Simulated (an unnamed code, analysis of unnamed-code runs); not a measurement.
**V_As (site 1) in monolayer As2S3: energy, spin and levels**

Question: what does V_As (site 1) cost in monolayer As2S3, which spin state does it take, and where do its states lie against the vacuum level? Model: a cell of 30 host atoms with 1 As taken out, with vacuum above and below.

Method: plane-wave PAW DFT, PBE and LDA; supercells relaxed in a periodic cell with vacuum, the primitive cell and the final single points with the Coulomb interaction cut along the normal, in the unnamed code.

### Step 1. The starting structure

The cell holds 29 atoms: 11 As and 18 S. Cell: a = 13.845 Å, b = 11.345 Å, c = 32.000 Å, α = 90.0°, β = 90.0°, γ = 90.0°. It derives from As2S3 (As2S3 monolayer (from P2_1/c)), repeated 3×1×1. Vacuum lies along c. Nearest the centre at fractional (0.503, 0.494, 0.522): S17 at 2.28 Å, S15 at 2.30 Å, S19 at 2.30 Å, As12 at 3.31 Å, S6 at 3.47 Å, As13 at 3.60 Å, As23 at 3.60 Å, S10 at 3.83 Å.

As a file:

```xyz
29
Lattice="13.8447 0.0850 0.0000 -0.0713 11.3448 0.0000 0.0000 0.0000 32.0000" Properties=species:S:1:pos:R:3
As    0.0465   -0.0634   15.2883
As    2.3183    5.6232   16.7117
As    2.2974    8.9303   16.7119
As    0.0256    3.2437   15.2881
S     1.5617    9.7280   14.7067
S     3.9048    4.0697   17.2933
S     3.8644   10.5033   17.2936
S     1.5926    4.8168   14.7064
S     1.3276    1.5984   16.2363
S     3.5994    7.2849   15.7637
As    4.6614   -0.0351   15.2883
As    6.9123    8.9586   16.7119
As    4.6405    3.2721   15.2881
S     6.1766    9.7563   14.7067
S     8.5197    4.0981   17.2933
S     8.4793   10.5316   17.2936
S     6.2075    4.8451   14.7064
S     5.9425    1.6267   16.2363
S     8.2143    7.3132   15.7637
As    9.2763   -0.0067   15.2883
As   11.5481    5.6798   16.7117
As   11.5272    8.9869   16.7119
As    9.2554    3.3004   15.2881
S    10.7915    9.7846   14.7067
S    13.1346    4.1264   17.2933
S    13.0942   10.5600   17.2936
S    10.8224    4.8734   14.7064
S    10.5574    1.6550   16.2363
S    12.8292    7.3416   15.7637
```

The cell's shortest repeat is 11.3 Å.

### Step 2. The perfect sheet

One layer is cut from the bulk crystal and relaxed, atoms and in-plane cell, with the Coulomb interaction cut along the normal so that the layer doesn't feel its images.

The input, cell/input.yaml:

```yaml
crystal:
  lattice:
    - [4.256, 0.0, 0.0]
    - [-0.136185, 11.474192, 0.0]
    - [0.0, 0.0, 26.820043]
  atoms:
    - { symbol: As, position: [0.0, 0.0, 0.4791856] }
    - { symbol: As, position: [0.5, 0.5, 0.5208144] }
    - { symbol: As, position: [0.50202, 0.77792, 0.5254315] }
    - { symbol: As, position: [0.00202, 0.27792, 0.4745685] }
    - { symbol: S, position: [0.35463, 0.86318, 0.4540362] }
    - { symbol: S, position: [0.85463, 0.36318, 0.5459638] }
    - { symbol: S, position: [0.85264, 0.91731, 0.5525734] }
    - { symbol: S, position: [0.35264, 0.41731, 0.4474266] }
    - { symbol: S, position: [0.30378, 0.14235, 0.5155474] }
    - { symbol: S, position: [0.80378, 0.64235, 0.4844526] }
  periodic: [true, true, false]
basis:
  ecutwfc: 420
  xc_grid: 2
hamiltonian:
  xc: pbe
kpoints:
  mp_grid: { grid: [8, 3, 1] }
scf:
  occupations: { method: fermi_dirac, width: 0.02 }
  max_iter: 80
relax:
  f_tol: 0.005
  max_steps: 60
  cell: {}
output:
  forces: true
checkpoint:
  write: "../cell.run"
  compress: false
  write_wavefunctions: false
  write_every: 100000
```

Command:

```sh
$ dft run input.yaml --threads 4 --pin off --max-ram 9420MiB --backend cpu --events-out ev --progress --plain --runs-dir out
```

Numbers of over 12 decimals in the logs are rounded to 6 here.

Log:

```text
[... repeated set-up lines and file paths are left out, and long positions are rounded to six places ...]
Warning: crystal.periodic: the lattice vector that does not repeat stood 0.000° off the slab's normal, 26.820 Å along it as the deck builds it. [...]
crystal.periodic: the lattice vector that does not repeat stood 0.000° off the slab's normal, 26.820 Å along it as the deck builds it. [...]
Engine: dft, aarch64-unknown-linux-gnu
Pseudopotentials: kind: paw
Pseudopotential: As, paw, valence charge 15, recommended cutoff 420 eV (normal), As.paw
Pseudopotential: S, paw, valence charge 6, recommended cutoff 420 eV (normal), S.paw
Functional definition: PBE
  parameter kappa = 0.804
  parameter beta = 0.066725
  exchange = pbe_x(kappa = kappa, mu = beta*pi^2/3)
  correlation = pbe_c(beta = beta)
Crystal: 10 atoms, lattice volume = 1437.682 Å³
Basis set: ecut = 420 eV, 28029 PW (Γ), exchange–correlation on 60×160×400 points (8 copies of the dense FFT grid, shifted against one another)
Bands: 58, of which v1, the nominal top of the filled ones, is band 48 counted from 1 (47 counted from 0)
Symmetry: 2 space group operations
Space group: Pc (ITA 7), of the structure as read, at distance tolerance 1.1e-4 Å
k-points: 13 of 24 (time reversal used)
Non-local potential: As, projectors of the file, l = 0: 2, l = 1: 2, l = 2: 3, l = 3: 1
Non-local potential: S, projectors of the file, l = 0: 2, l = 1: 2, l = 2: 2
PAW form: soft (Blöchl's): semilocal exchange-correlation on the pseudo side does not see the compensation charge
PAW one-centre angular grid: As, 590 points (default); XC on 64 Gauss nodes
PAW one-centre angular grid: S, 110 points (default); XC on 64 Gauss nodes
Initial density: superposition of atomic densities (neutral atoms: chi_scale 0, normalization atom), corrected by the library's trained network
Initial wavefunctions: pseudopotential atomic-orbital guess
Functional: x = pbe(κ = 0.804, μ = 0.219515), c = pbe(β = 0.066725)
SCF iter   1: F=—  HF=-24838.142033 eV  |F-HF|=—  |Δ(HF+E_count)|=         —  Δρ=9.60e-4  dr2=2.18e-2  ethr=1.77e-3  ⟨swp⟩=9.8  Hψ=3500  notcnv=0  defer=1
preconditioner: auto → Resta (q_TF=auto, 1.738 Å⁻¹)  ε∞=1.7  [insulator: Δε(μ)=2.099 eV  Ē_g=9.067 eV  σ=0.020 eV  W_gap=1.00  n_scr=128 (ndim 8)  ℏωp=7.3 eV  f_vac=0.800  D(μ)=0.00/eV (n_scr^D=0)  ε∞_Penn≈1.7  vacuum switching on, ρ_ref=6.0e-3 e/Å³]
SCF iter   2: F=—  HF=-24838.141679 eV  |F-HF|=—  |Δ(HF+E_count)|=   3.53e-4  Δρ=5.04e-4  dr2=4.13e-3  ethr=2.27e-5  ⟨swp⟩=4.9  Hψ=2087  notcnv=0  defer=43
SCF iter   3: F=—  HF=-24838.142712 eV  |F-HF|=—  |Δ(HF+E_count)|=   1.03e-3  Δρ=2.32e-4  dr2=6.04e-4  ethr=4.30e-6  ⟨swp⟩=3.0  Hψ=1408  notcnv=0  defer=43
[...]
basis re-selected at this cell: Δ(F+E_penalty+E_count) = -3.019e-3 eV, ΔP = +0.012 N/m vs the last step (what re-selecting the basis moved, of the pressure what is left beyond the Pulay correction that the steps carried, after the strain that the cell walked [...]
SCF converged after 7 iterations
Free energy (F): -24838.251346 eV
Harris-Foulkes:  -24838.251346 eV  (|F-HF|=3.04e-9)
Internal energy: -24838.251346 eV  (E = F + TS)
E sigma→0 (E₀):  -24838.251346 eV
Fermi energy:    -4.844225 eV
--- Per-component energies (eV) ---
  E_band       = -2290.030571
  E_kinetic    = 1038.826461
  E_local      = -108820.158959  (includes V_loc(G=0)·N_el)
  E_nonlocal   = -2507.104914
  E_hartree    = 53965.406140
  E_xc         = -892.906375
  E_vxc        = -831.907965  (∫ρ·V_xc dr)
  E_paw        = -10941.590770  (= ΣΔE_a)
  E_vpaw       = 899.502665  (= ΣTr[D̂ρ^β])
  E_aug_tail   = 0.000036  (compensation charges beyond the density's cutoff)
  E_ewald      = 43319.277035
  E_smearing   = -0.000000  (= −TS)
  E_closure    = -0.000000  (closes the sum)
  Σ components = -24838.251346   (vs F -24838.251346, Δ=0.00e0)
--- Forces (eV/Å), atoms counted from 1 ---
  atom   1  As     0.00034415    -0.00017967     0.00070410
  atom   2  As     0.00034415    -0.00017967    -0.00070410
  atom   3  As     0.00032359     0.00027626    -0.00058998
  atom   4  As     0.00032359     0.00027626     0.00058998
  atom   5  S     -0.00005548    -0.00021862     0.00058599
  atom   6  S     -0.00005548    -0.00021862    -0.00058599
  atom   7  S     -0.00009160     0.00013292    -0.00063042
  atom   8  S     -0.00009160     0.00013292     0.00063042
  atom   9  S     -0.00052155    -0.00001085    -0.00049387
  atom  10  S     -0.00052155    -0.00001085     0.00049387
  max |Σ_I F_I| component: 1.80e-6 eV/Å
--- 2D stress c σ (N/m, compression-positive) ---
        0.024873       0.001334      -0.000000
        0.001334       0.000757      -0.000000
       -0.000000      -0.000000       0.000000
  P = ½ c Tr σ = 0.0128 N/m
--- Relaxed structure (13 steps of the walk, 10 accepted, 1 SCFs on fresh bases) ---
  F+E_penalty+E_count = -24838.25134634 eV   max|allowed force component| = 7.041e-4 eV/Å   (the final SCF, on the basis selected at the relaxed cell)
  cell:  # Å, volume = 1541.3958 Å³
    - [4.614907, 0.028331, 0]
    - [-0.071289, 11.344762, 0]
    - [0, 0, 29.440083]
  atoms:
    - { symbol: As, position: [0.009987, -0.005613, 0.431326] }
    - { symbol: As, position: [0.509987, 0.494387, 0.479678] }
    - { symbol: As, position: [0.509965, 0.785898, 0.479683] }
    - { symbol: As, position: [0.009965, 0.285898, 0.431322] }
    - { symbol: S, position: [0.351635, 0.856607, 0.411572] }
    - { symbol: S, position: [0.851635, 0.356607, 0.499432] }
    - { symbol: S, position: [0.851641, 0.923702, 0.499441] }
    - { symbol: S, position: [0.351641, 0.423702, 0.411564] }
    - { symbol: S, position: [0.289842, 0.140166, 0.463527] }
    - { symbol: S, position: [0.789842, 0.640166, 0.447477] }
```

Elapsed: 4.8 min, on 4 threads of Arm Neoverse V2, shared host; peak memory 2.5 GiB; 19 min of CPU time.

The in-plane vectors went from 4.256 and 11.475 Å, as in the bulk, to 4.615 and 11.345 Å; the layer is 2.59 Å thick between its outer atoms.

### Step 3. Does the sheet stay flat and symmetric?

The defect-free supercell is relaxed from atoms displaced by 0.08 Å at random. A buckling or a charge-density wave of the sheet itself would otherwise be counted to the defect.

The input, pristine.relax/input.yaml:

```yaml
crystal:
  lattice:
    - [13.8447220482, 0.0849934549, 0.0]
    - [-0.0712885535, 11.3447624292, 0.0]
    - [0.0, 0.0, 15.0]
  atoms:
    - { symbol: As, position: [0.0033291151, -0.005612599, 0.4525505626] }
    - { symbol: As, position: [0.1699957818, 0.494387401, 0.5474494374] }
    - { symbol: As, position: [0.1699884422, 0.7858977497, 0.5474584258] }
    - { symbol: As, position: [0.0033217756, 0.2858977497, 0.4525415742] }
[... 20 atom lines left out ...]
    - { symbol: S, position: [0.7838782644, 0.8566068338, 0.4137799165] }
    - { symbol: S, position: [0.9505449311, 0.3566068338, 0.5862200835] }
    - { symbol: S, position: [0.950546889, 0.9237017492, 0.5862368281] }
    - { symbol: S, position: [0.7838802223, 0.4237017492, 0.4137631719] }
    - { symbol: S, position: [0.7632806226, 0.1401662663, 0.5157502219] }
    - { symbol: S, position: [0.9299472893, 0.6401662663, 0.4842497781] }
basis:
  ecutwfc: 420
  xc_grid: 2
hamiltonian:
  xc: pbe
kpoints:
  mp_grid: { grid: [1, 1, 1] }
scf:
  occupations: { method: fermi_dirac, width: 0.01 }
  max_iter: 80
output:
  forces: true
relax:
  f_tol: 0.015
  max_steps: 100
  random_displacement: { amplitude: 0.08, seed: 8194 }
```

Log:

```text
[...]
Crystal: 30 atoms, lattice volume = 2356.067 Å³
Basis set: ecut = 420 eV, 45981 PW (Γ), exchange–correlation on 192×160×216 points (8 copies of the dense FFT grid, shifted against one another)
Bands: 174, of which v1, the nominal top of the filled ones, is band 144 counted from 1 (143 counted from 0)
Symmetry: 1 space group operations
k-points: 1
[...]
SCF iter   1: F=—  HF=-74514.009985 eV  |F-HF|=—  |Δ(HF+E_count)|=         —  Δρ=1.37e-3  dr2=6.56e-2  ethr=1.77e-3  ⟨swp⟩=7.0  Hψ=651  notcnv=0
[...]
SCF iter   7: F=-74514.014586 eV  HF=-74514.014585 eV  |F-HF|=1.19e-6  |Δ(HF+E_count)|=   1.78e-6  Δρ=6.05e-6  dr2=1.43e-6  ethr=1.95e-9  ⟨swp⟩=4.0  Hψ=534  notcnv=0
SCF 1 converged in 7 iterations: F = -74514.014586 eV  dr2 = 1.43e-6
[...]
- { symbol: S, position: [0.284277, 0.926389, 0.586412] }
    - { symbol: S, position: [0.117559, 0.426348, 0.415173] }
    - { symbol: S, position: [0.096531, 0.141029, 0.515808] }
    - { symbol: S, position: [0.263761, 0.640926, 0.485217] }
    - { symbol: As, position: [0.338250, -0.004665, 0.452670] }
    - { symbol: As, position: [0.504825, 0.495484, 0.548725] }
    - { symbol: As, position: [0.504725, 0.786590, 0.548315] }
    - { symbol: As, position: [0.338280, 0.286454, 0.452968] }
    - { symbol: S, position: [0.450319, 0.855469, 0.414695] }
    - { symbol: S, position: [0.617280, 0.355848, 0.586475] }
[...]
- { symbol: As, position: [0.670890, -0.004404, 0.452003] }
    - { symbol: As, position: [0.837008, 0.495219, 0.547822] }
    - { symbol: As, position: [0.837520, 0.786558, 0.547885] }
    - { symbol: As, position: [0.670450, 0.286456, 0.452610] }
[...]
- { symbol: S, position: [0.950094, 0.926105, 0.585342] }
    - { symbol: S, position: [0.782457, 0.426302, 0.414219] }
    - { symbol: S, position: [0.763284, 0.140976, 0.516292] }
    - { symbol: S, position: [0.929595, 0.640750, 0.483814] }
[key lines of the parts left out:]
SCF converged after 3 iterations
Free energy (F): -74514.794190 eV
Fermi energy:    -1.515468 eV
```

Wall time 31 s (4 threads); peak memory 1.7 GiB; 2 min of CPU time.

At the zone centre alone the symmetric supercell lies within 2 meV an atom of the primitive cell's dense mesh.

It ends 0.007 eV below the symmetric cell, so the symmetric sheet is kept as the host.

### Step 4. Band edges against the vacuum level

With the interaction cut along the normal, the potential far from the sheet is the zero of energy, so band edges and defect states of different cells share one scale, as long as a cell has no dipole along the normal.

The input, host/input.yaml:

```yaml
crystal:
  lattice:
    - [4.6149073494, 0.0283311516, 0.0]
    - [-0.0712885535, 11.3447624292, 0.0]
    - [0.0, 0.0, 32.0]
  atoms:
    - { symbol: As, position: [0.0099873453, -0.005612599, 0.4777580762] }
    - { symbol: As, position: [0.5099873453, 0.494387401, 0.5222419238] }
    - { symbol: As, position: [0.5099653267, 0.7858977497, 0.5222461371] }
    - { symbol: As, position: [0.0099653267, 0.2858977497, 0.4777538629] }
    - { symbol: S, position: [0.3516347933, 0.8566068338, 0.4595843359] }
    - { symbol: S, position: [0.8516347933, 0.3566068338, 0.5404156641] }
    - { symbol: S, position: [0.8516406669, 0.9237017492, 0.5404235132] }
    - { symbol: S, position: [0.3516406669, 0.4237017492, 0.4595764868] }
    - { symbol: S, position: [0.2898418678, 0.1401662663, 0.5073829165] }
    - { symbol: S, position: [0.7898418678, 0.6401662663, 0.4926170835] }
  periodic: [true, true, false]
basis:
  ecutwfc: 420
  xc_grid: 2
hamiltonian:
  xc: pbe
kpoints:
  mp_grid: { grid: [3, 1, 1] }
  band_path: { path: [VBM, CBM], npoints: 1 }
scf:
  occupations: { method: fixed }
  max_iter: 80
output:
  forces: true
  eigenvalues: true
  write_potential: true
  volumetric_format: npy
```

Log:

```text
[...]
Crystal: 10 atoms, lattice volume = 1675.426 Å³
Basis set: ecut = 420 eV, 32757 PW (Γ), exchange–correlation on 64×160×432 points (8 copies of the dense FFT grid, shifted against one another)
Bands: 58, of which v1, the nominal top of the filled ones, is band 48 counted from 1 (47 counted from 0)
Symmetry: 2 space group operations
[...]
k-points: 2 of 3 (time reversal used)
[...]
SCF iter   1: F=—  HF=-24838.258689 eV  |F-HF|=—  |Δ(HF+E_count)|=         —  Δρ=8.98e-4  dr2=1.80e-2  ethr=1.77e-3  ⟨swp⟩=6.5  Hψ=442  notcnv=0  defer=16
[...]
SCF iter   8: F=-24838.262324 eV  HF=-24838.262324 eV  |F-HF|=2.06e-8  |Δ(HF+E_count)|=   9.71e-8  Δρ=7.45e-7  dr2=1.56e-8  ethr=1.04e-10  ⟨swp⟩=25.0  Hψ=1177  notcnv=0
SCF 1 converged in 8 iterations: F = -24838.262324 eV  dr2 = 1.56e-8
[...]
NSCF: frozen V_eff on 20 k-points
[...]
WARN: The output density's exchange-correlation potential varies sharply where the density is thin. Do not read a vacuum level from v_tot or v_xc, or from such a field of the output density. [...]
SCF converged after 8 iterations
Free energy (F): -24838.262324 eV
[...]
Internal energy: -24838.262324 eV  (E = F + TS)
E sigma→0 (E₀):  -24838.262324 eV
Fermi energy:    -6.024602 eV
[...]
--- Forces (eV/Å), atoms counted from 1 ---
  atom   1  As     0.04357200     0.00521396     0.01695579
  atom   2  As     0.04357200     0.00521396    -0.01695579
  atom   3  As     0.04362795    -0.00454887    -0.01683448
  atom   4  As     0.04362795    -0.00454887     0.01683448
  atom   5  S     -0.01321746    -0.02510107     0.02060177
  atom   6  S     -0.01321746    -0.02510107    -0.02060177
  atom   7  S     -0.01352593     0.02484113    -0.02063756
  atom   8  S     -0.01352593     0.02484113     0.02063756
  atom   9  S     -0.06044620    -0.00040377     0.00003455
  atom  10  S     -0.06044620    -0.00040377    -0.00003455
  max |Σ_I F_I| component: 2.07e-5 eV/Å
--- Band table (eV) ---
[...]
```

Run time: 3 min. Hardware: 4 threads; peak memory 3 GiB; 12 min of CPU time.

The band edges were searched for over the zone, on the density of this mesh. The valence top lies 6.00 eV and the conduction bottom 3.71 eV below the vacuum level: a gap of 2.30 eV.

(Continued in part 2 of 3.)

[Logs are printed without paths, hosts, clocks, repeated set-up lines and the standing remarks that a program may print on its own settings, such as how far it seeks lower states.]

[Hosts, paths, dates, database ids (printed as entryN), source tags and the programs' standing remarks are cut or masked in the printed files.]

[Maps of the electrostatic potential energy from the unnamed code leave out the sawtooth potential of an applied field or a dipole correction, so their vacuum need not be flat.]
